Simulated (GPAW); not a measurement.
# Energy-loss spectra of BeSe at finite momentum

What would EELS show for BeSe at finite q? The cell comes from an older database entry, whose edges can differ from later determinations, mostly by under a per cent.

Main program and level: GPAW 26.7.0; DFT, LDA, plane-wave PAW (GPAW data sets), scalar-relativistic, linear-response TDDFT with the ALDA kernel, finite momentum transfer.

This is a report of a sequence of runs, with most program output left out.

The database entry behind the starting cell differs from later determinations by our own check (about 1.3 % short), so it need not match the best structure at ambient conditions.

## (1) The starting structure

It takes space group F-43m (No. 216, cubic). The conventional cell has a = 5.070 Å, b = 5.070 Å, c = 5.070 Å, α = 90.00°, β = 90.00°, γ = 90.00°. Nearest to Se lie 4 Be at 2.20 Å. Be has 4 Se at 2.20 Å nearest. Farther neighbours and most contacts between anions are not listed.

Structure file:

```
Se Be
1.0
     0.00000    2.53500    2.53500
     2.53500    0.00000    2.53500
     2.53500    2.53500    0.00000
Se Be
1 1
Cartesian
  3.8025 3.8025 3.8025
  0.0000 0.0000 0.0000
```

## (2) Ground state

First the ground state: is it a metal or has it a gap?

This step: DFT, LDA, plane-wave PAW (GPAW data sets), scalar-relativistic, ground state (GPAW 26.7.0).

Contents of gs.py:

```python
from ase import Atoms
from ase.dft.bandgap import bandgap
from gpaw import GPAW, PW, FermiDirac

atoms = Atoms(['Se', 'Be'],
              cell=[[0.000000000000, 2.535000000000, 2.535000000000],
                    [2.535000000000, 0.000000000000, 2.535000000000],
                    [2.535000000000, 2.535000000000, 0.000000000000]],
              scaled_positions=[[0.750000000000, 0.750000000000, 0.750000000000],
                                [0.000000000000, 0.000000000000, 0.000000000000]],
              pbc=[True, True, True])
atoms.calc = GPAW(mode=PW(400), xc='LDA', kpts={'size': (8, 8, 8), 'gamma': True},
                  occupations=FermiDirac(0.05), maxiter=150, txt='gs.txt')
print('energy (eV)', atoms.get_potential_energy())
print('Fermi level (eV)', atoms.calc.get_fermi_level())
print('valence electrons', atoms.calc.get_number_of_electrons())
print('gap (eV)', bandgap(atoms.calc, output=None)[0])
print('direct gap (eV)', bandgap(atoms.calc, direct=True, output=None)[0])
atoms.calc.write('gs.gpw')
```

Launch:

```console
> OMP_NUM_THREADS=1 python gs.py
```

It took 5.1 s on 1 thread of Arm Neoverse V1, shared host; peak memory 0.12 GiB.

This step gave:

```
energy                 : -9.981 eV
Fermi energy           : 6.466 eV
gap on the k-mesh      : 2.384 eV
direct gap on the mesh : 4.496 eV
electrons              : 8
```

There is a gap, 2.38 eV on this mesh (points off the mesh can give less).

## (3) Bands for the response

The response needs many more empty bands than the density does.

This step: DFT, LDA, plane-wave PAW (GPAW data sets), scalar-relativistic, bands at fixed density (GPAW 26.7.0).

Contents of nscf.py:

```python
from ase.dft.bandgap import bandgap
from gpaw import GPAW, FermiDirac

calc = GPAW('gs.gpw').fixed_density(kpts={'size': (16, 16, 16), 'gamma': True}, nbands=28, convergence={'bands': 22},
                                    occupations=FermiDirac(0.001), txt='nscf.txt')
print('gap (eV)', bandgap(calc, output=None)[0])
print('direct gap (eV)', bandgap(calc, direct=True, output=None)[0])
print('top band over the Fermi level (eV)', min(calc.get_eigenvalues(kpt=k)[21] for k in range(len(calc.get_ibz_k_points()))) - calc.get_fermi_level())
calc.write('full.gpw', mode='all')
```

Launch:

```console
> OMP_NUM_THREADS=1 python nscf.py
```

The job ended after 48 s (1 thread; peak memory 0.18 GiB).

## (4) Loss with ALDA

ALDA on top of RPA lets exchange and correlation respond too.

This step: DFT, LDA, plane-wave PAW (GPAW data sets), scalar-relativistic, linear-response TDDFT with the ALDA kernel, finite momentum transfer (GPAW 26.7.0).

Contents of eels.py:

```python
import numpy as np
from gpaw.response.df import DielectricFunction

df = DielectricFunction('full.gpw', frequencies={'type': 'nonlinear', 'domega0': 0.03, 'omega2': 8},
                        ecut=50,
                        eta=0.1,
                        nbands=22,
                        txt='df.txt')
for i, q_c in enumerate([[0.0000000000, 0.2500000000, 0.0000000000], [0.0000000000, 0.5000000000, 0.0000000000]]):
    df.get_eels_spectrum(xc='ALDA', q_c=np.array(q_c), filename=f'eels_{i}.csv')
```

Launch:

```console
> OMP_NUM_THREADS=1 python eels.py
```

It took 22 s on 1 thread; peak memory 0.31 GiB.

This step gave:

| Item | Value |
| --- | --- |
| centre of weight of the strongest loss peak in the window | 20.90 eV |

The momentum lies along (0.58, -0.58, 0.58); shown as far as the bands summed reach, 27 eV. Table of loss function −Im 1/ε(q,E) by energy loss; read off at these points:

| energy loss (eV) | q = 0.54 Å⁻¹ | q = 1.07 Å⁻¹ |
| --- | --- | --- |
| 0.0 | 0 | 0 |
| 1.0 | 5.4e-4 | 4.0e-4 |
| 2.0 | 0.00113 | 8.4e-4 |
| 3.0 | 0.00188 | 0.00141 |
| 4.0 | 0.00476 | 0.00424 |
| 5.0 | 0.0152 | 0.0100 |
| 6.0 | 0.0333 | 0.0175 |
| 7.0 | 0.0496 | 0.0396 |
| 8.0 | 0.0766 | 0.0529 |
| 9.0 | 0.120 | 0.106 |
| 10.0 | 0.165 | 0.169 |
| 11.0 | 0.228 | 0.194 |
| 12.0 | 0.355 | 0.272 |
| 13.0 | 0.457 | 0.410 |
| 14.0 | 0.548 | 0.432 |
| 15.0 | 0.700 | 0.449 |
| 16.0 | 0.883 | 0.486 |
| 17.0 | 1.18 | 0.545 |
| 18.0 | 1.54 | 0.720 |
| 19.0 | 1.93 | 1.12 |
| 20.0 | 2.30 | 1.32 |
| 21.0 | 2.71 | 1.61 |
| 21.5 | 2.97 | 1.80 |
| 22.0 | 2.45 | 1.62 |
| 23.0 | 1.74 | 1.38 |
| 24.0 | 1.37 | 1.38 |
| 25.0 | 1.01 | 1.26 |
| 26.0 | 0.809 | 1.25 |
| 27.0 | 0.633 | 1.17 |

The loss function −Im 1/ε(q,E) (q = 0.54 Å⁻¹) has its highest peak at 21.5 eV.

## (5) Loss at finite momentum

At finite momentum transfer the loss function −Im 1/ε shows plasmons and single-particle transitions.

This step: DFT, LDA, plane-wave PAW (GPAW data sets), scalar-relativistic, RPA, finite momentum transfer (GPAW 26.7.0).

Contents of eels.py:

```python
import numpy as np
from gpaw.response.df import DielectricFunction

df = DielectricFunction('full.gpw', frequencies={'type': 'nonlinear', 'domega0': 0.03, 'omega2': 8},
                        ecut=50,
                        eta=0.1,
                        nbands=22,
                        txt='df.txt')
for i, q_c in enumerate([[0.0625000000, 0.0625000000, 0.0000000000], [0.1875000000, 0.1875000000, 0.0000000000], [0.3125000000, 0.3125000000, 0.0000000000], [0.5000000000, 0.5000000000, 0.0000000000], [0.7500000000, 0.7500000000, 0.0000000000], [1.0000000000, 1.0000000000, 0.0000000000]]):
    df.get_eels_spectrum(xc='RPA', q_c=np.array(q_c), filename=f'eels_{i}.csv')
```

Launch:

```console
> OMP_NUM_THREADS=1 python eels.py
```

It took 50 s on 1 thread; peak memory 0.19 GiB.

The loss function −Im 1/ε(q,E) has structure finer than the step of the table below, so its rows give means over 2 eV, whole bins alone (the curve runs from 0 to 27.1 eV). Peaks (eV: height): q = 0.15 Å⁻¹ 21.8: 3.06; q = 0.46 Å⁻¹ 21.6: 2.51; q = 0.77 Å⁻¹ 22.3: 2.11; q = 1.24 Å⁻¹ 25.3: 1.40; q = 1.86 Å⁻¹ 26.3: 0.706.

The momentum lies along (0.00, 0.00, 1.00); shown as far as the bands summed reach, 27 eV. Table of loss function −Im 1/ε(q,E) by energy loss; means over each step:

| energy loss (eV) | q = 0.15 Å⁻¹ | q = 0.46 Å⁻¹ | q = 0.77 Å⁻¹ | q = 1.24 Å⁻¹ | q = 1.86 Å⁻¹ |
| --- | --- | --- | --- | --- | --- |
| 2 | 0.00134 | 0.00123 | 0.00114 | 0.00128 | 6.8e-4 |
| 4 | 0.00561 | 0.00452 | 0.00541 | 0.00642 | 0.00386 |
| 6 | 0.0509 | 0.0429 | 0.0337 | 0.0328 | 0.0462 |
| 8 | 0.120 | 0.107 | 0.105 | 0.113 | 0.108 |
| 10 | 0.215 | 0.192 | 0.167 | 0.153 | 0.172 |
| 12 | 0.381 | 0.378 | 0.326 | 0.248 | 0.178 |
| 14 | 0.638 | 0.685 | 0.654 | 0.406 | 0.187 |
| 16 | 1.18 | 1.12 | 0.972 | 0.518 | 0.255 |
| 18 | 1.95 | 1.42 | 0.989 | 0.661 | 0.293 |
| 20 | 2.42 | 2.17 | 1.45 | 0.886 | 0.380 |
| 22 | 2.29 | 2.23 | 1.95 | 1.08 | 0.491 |
| 24 | 1.04 | 1.29 | 1.58 | 1.13 | 0.517 |
| 26 | 0.599 | 0.783 | 1.13 | 1.24 | 0.635 |

## (6) Outcome

* centre of weight of the strongest loss peak in the window (loss with ALDA, q = 0.54 per Å): 20.9 eV

At q = 0.54 Å⁻¹ the loss function has distinct maxima near 19.2 eV and 21.5 eV. Heights and fine structure depend on the k-mesh and the broadening typed. The window ends at 27 eV, and stronger loss can lie above it. Excitons are missing, and the LDA gap sets the onset of loss too low as a rule.

[Machine, clock and banner lines and Python warnings are left out of the logs.]

[Logs are printed without paths, hosts, clocks, repeated set-up lines and the standing remarks that a program may print on its own settings, such as how far it seeks lower states.]

[Hosts, paths, dates, database ids (printed as entryN), source tags and the programs' standing remarks are cut or masked in the printed files.]
